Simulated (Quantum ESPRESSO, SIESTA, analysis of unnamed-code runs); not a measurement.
# Where Ge_Al puts its levels in AlAs (F-43m) (SIESTA)

Question: at which Fermi levels does Ge_Al in AlAs (F-43m) change its charge? Model: a cell of 54 host atoms with 1 Al taken out and 1 Ge put in.

Program: SIESTA 5.4.2. Level of theory: SIESTA numerical-orbital DFT, PBEsol, DZP basis, PseudoDojo 0.4.1 potentials converted to PSML; charged supercells in a uniform background, point-charge correction with alignment at far sites. Results are calculated unless marked as measured.

## (1) The starting structure

The cell holds 54 atoms: 26 Al, 27 As and 1 Ge. Its edges and angles: a = 12.091 Å, b = 12.091 Å, c = 12.091 Å, α = 59.9°, β = 59.9°, γ = 59.9°. It derives from AlAs (space group F-43m). Nearest the centre at fractional (0.333, 0.667, 0.667): Ge35 at 0.00 Å, As18 at 2.47 Å, As30 at 2.47 Å, As34 at 2.47 Å, As36 at 2.47 Å, Al5 at 4.03 Å, Al25 at 4.03 Å, Al21 at 4.03 Å.

Structure file:

```xyz
54
Lattice="0.0079 8.5500 8.5500 8.5500 0.0079 8.5500 8.5500 8.5500 0.0079" Properties=species:S:1:pos:R:3 pbc="T T T"
Al    0.0004    0.0004    0.0004
As    1.4252    1.4252    1.4252
Al    2.8504    2.8504    0.0030
As    4.2752    4.2752    1.4278
Al    5.7004    5.7004    0.0056
As    7.1252    7.1252    1.4305
Al    2.8504    0.0030    2.8504
As    4.2752    1.4278    4.2752
Al    5.7004    2.8530    2.8530
As    7.1252    4.2778    4.2778
Al    8.5503    5.7030    2.8556
As    9.9752    7.1278    4.2805
Al    5.7004    0.0056    5.7004
As    7.1252    1.4305    7.1252
Al    8.5503    2.8556    5.7030
As    9.9752    4.2805    7.1278
Al   11.4003    5.7056    5.7056
As   12.8252    7.1304    7.1304
Al    0.0030    2.8504    2.8504
As    1.4278    4.2752    4.2752
Al    2.8530    5.7004    2.8530
As    4.2778    7.1252    4.2778
Al    5.7030    8.5503    2.8556
As    7.1278    9.9752    4.2805
Al    2.8530    2.8530    5.7004
As    4.2778    4.2778    7.1252
Al    5.7030    5.7030    5.7030
As    7.1278    7.1278    7.1278
Al    8.5530    8.5530    5.7056
As    9.9778    9.9778    7.1304
Al    5.7030    2.8556    8.5503
As    7.1278    4.2805    9.9752
Al    8.5530    5.7056    8.5530
As    9.9778    7.1304    9.9778
Ge   11.4029    8.5556    8.5556
As   12.8278    9.9804    9.9804
Al    0.0056    5.7004    5.7004
As    1.4305    7.1252    7.1252
Al    2.8556    8.5503    5.7030
As    4.2805    9.9752    7.1278
Al    5.7056   11.4003    5.7056
As    7.1304   12.8252    7.1304
Al    2.8556    5.7030    8.5503
As    4.2805    7.1278    9.9752
Al    5.7056    8.5530    8.5530
As    7.1304    9.9778    9.9778
Al    8.5556   11.4029    8.5556
As    9.9804   12.8278    9.9804
Al    5.7056    5.7056   11.4003
As    7.1304    7.1304   12.8252
Al    8.5556    8.5556   11.4029
As    9.9804    9.9804   12.8278
Al   11.4056   11.4056   11.4056
As   12.8304   12.8304   12.8304
```

Known beforehand: the electronic dielectric constant, 10.53, and the static one, 12.59, from a response run on this crystal (DFPT, PBEsol, Quantum ESPRESSO) at that run's own cell.

The cell's shortest repeat is 12.1 Å.

The primitive cell was relaxed at this level beforehand, to 46.23 Å³.

The defect-free supercell was relaxed beforehand, from displaced atoms: they ended at most 0.01 Å from the sites they started about, so the symmetric structure holds.

## (2) Band edges

Levels are counted from the valence top, which comes from the unit cell, dense mesh; the energy of the host comes from the defect-free supercell at the defects' own k-points, so that the host's part of the sampling error cancels.

File host.fdf:

```
SystemName                      AlAs
SystemLabel                     host
NumberOfSpecies                 2
NumberOfAtoms                   2
%block ChemicalSpeciesLabel
  1   13 Al
  2   33 As
%endblock ChemicalSpeciesLabel
LatticeConstant                 1.0 Ang
%block LatticeVectors
     0.002620000     2.849984000     2.849984000
     2.849984000     0.002620000     2.849984000
     2.849984000     2.849984000     0.002620000
%endblock LatticeVectors
AtomicCoordinatesFormat         Fractional
%block AtomicCoordinatesAndAtomicSpecies
     0.000068741     0.000068741     0.000068741  1
     0.249926875     0.249926875     0.249926875  2
%endblock AtomicCoordinatesAndAtomicSpecies
%block kgrid.MonkhorstPack
   10   0   0  0.00
    0  10   0  0.00
    0   0  10  0.00
%endblock kgrid.MonkhorstPack
XC.Functional                   GGA
XC.Authors                      PBEsol
PAO.BasisSize                   DZP
PAO.EnergyShift                 0.005 Ry
Mesh.Cutoff                     300 Ry
OccupationFunction              FD
ElectronicTemperature           0.01 eV
MaxSCFIterations                150
SCF.MustConverge                true
SCF.Mixer.Method                Pulay
SCF.Mixer.Weight                0.2
SCF.Mixer.History               10
SCF.DM.Tolerance                1.0e-4
SCF.H.Tolerance                 1.0e-3 eV
WriteForces                     true
Charge.Mulliken                 end
```

On the command line:

```sh
$ OMP_NUM_THREADS=1 siesta host.fdf > host.out
```

What it wrote:

```text
Version         : 5.4.2

                           ***********************
                           *  WELCOME TO SIESTA  *
                           ***********************

[...]
reinit: Reading from file host.fdf

reinit: -----------------------------------------------------------------------
reinit: System Name: AlAs
reinit: -----------------------------------------------------------------------
reinit: System Label: host
reinit: -----------------------------------------------------------------------

initatom: Reading input for the pseudopotentials and atomic orbitals ----------
Species number:   1 Atomic number:   13 Label: Al
Species number:   2 Atomic number:   33 Label: As

[... pseudopotential checks and orbital generation ...]

prinput: Basis input

PAO.BasisType split

%block ChemicalSpeciesLabel
    1   13 Al                      # Species index, atomic number, species label
    2   33 As                      # Species index, atomic number, species label
%endblock ChemicalSpeciesLabel

%block PAO.Basis                 # Define Basis set
# WARNING: This information might be incomplete!
[...]
(Free)E + p*V (eV/cell)    -2945.8793
Target enthalpy (eV/cell)    -2945.8670
[...]
siesta: Final energy (eV):
siesta:  Band Struct. =    -477.781106
siesta:       Kinetic =    2094.732736
siesta:       Hartree =    1025.460157
siesta:         Exch. =    -629.533925
siesta:         Corr. =     -39.760155
siesta:   Exch.-corr. =    -669.294080
siesta:  Ion-electron =   -4159.135716
siesta:       Ion-ion =   -1237.630123
siesta:         Total =   -2945.867026
siesta:         Fermi =      -4.866409
[...]
siesta: Stress tensor (static) (eV/Ang**3):
siesta:     0.000267   -0.000277   -0.000277
siesta:    -0.000277    0.000267   -0.000277
siesta:    -0.000277   -0.000277    0.000267
[...]
siesta: Cell volume =         46.233628 Ang**3
[...]
siesta: Pressure (static):
siesta:                Solid            Molecule  Units
siesta:          -0.00000290         -0.00000292  Ry/Bohr**3
siesta:          -0.00026654         -0.00026794  eV/Ang**3
siesta:          -0.42704974         -0.42929517  kBar
[...]
mulliken: Qtot =       18.000

Mulliken Atomic Populations:
Atom #   charge [q] valence [e]  Species
     1    -0.460703    3.460703  Al
     2     0.460703   14.539297  As
 Total     0.000000

Job completed
```

It took 19 s on 1 MPI rank of Arm Neoverse V1, shared host; peak memory 0.21 GiB.

The gap at this level is 1.52 eV.

Test of the sampling: at one point at (¼, ¼, ¼) the host's energy lies 98 meV an atom above its value on the primitive cell's dense mesh, too far, so all defect runs take a 2×2×2 mesh.

(Continued in part 2 of 3.)

[Logs are printed without paths, hosts, clocks, repeated set-up lines and the standing remarks that a program may print on its own settings, such as how far it seeks lower states.]

[Hosts, paths, dates, database ids (printed as entryN), source tags and the programs' standing remarks are cut or masked in the printed files.]

[For some hosts the program warned that the k-mesh of the response run may be too coarse for force constants and the static dielectric constant; such warnings are not shown here.]

[Charge tables in the logs are Mulliken or Hirshfeld populations, whose sizes and signs can differ; where basis functions stand at a vacancy, SIESTA counts their charge against the missing atom's valence.]

[In relaxation paths of CP2K, step 0 can be the structure after the first move, since the trajectory file begins there, and the last row can be the final structure solved once more.]

[This study's Quantum ESPRESSO runs used version 7.5.]
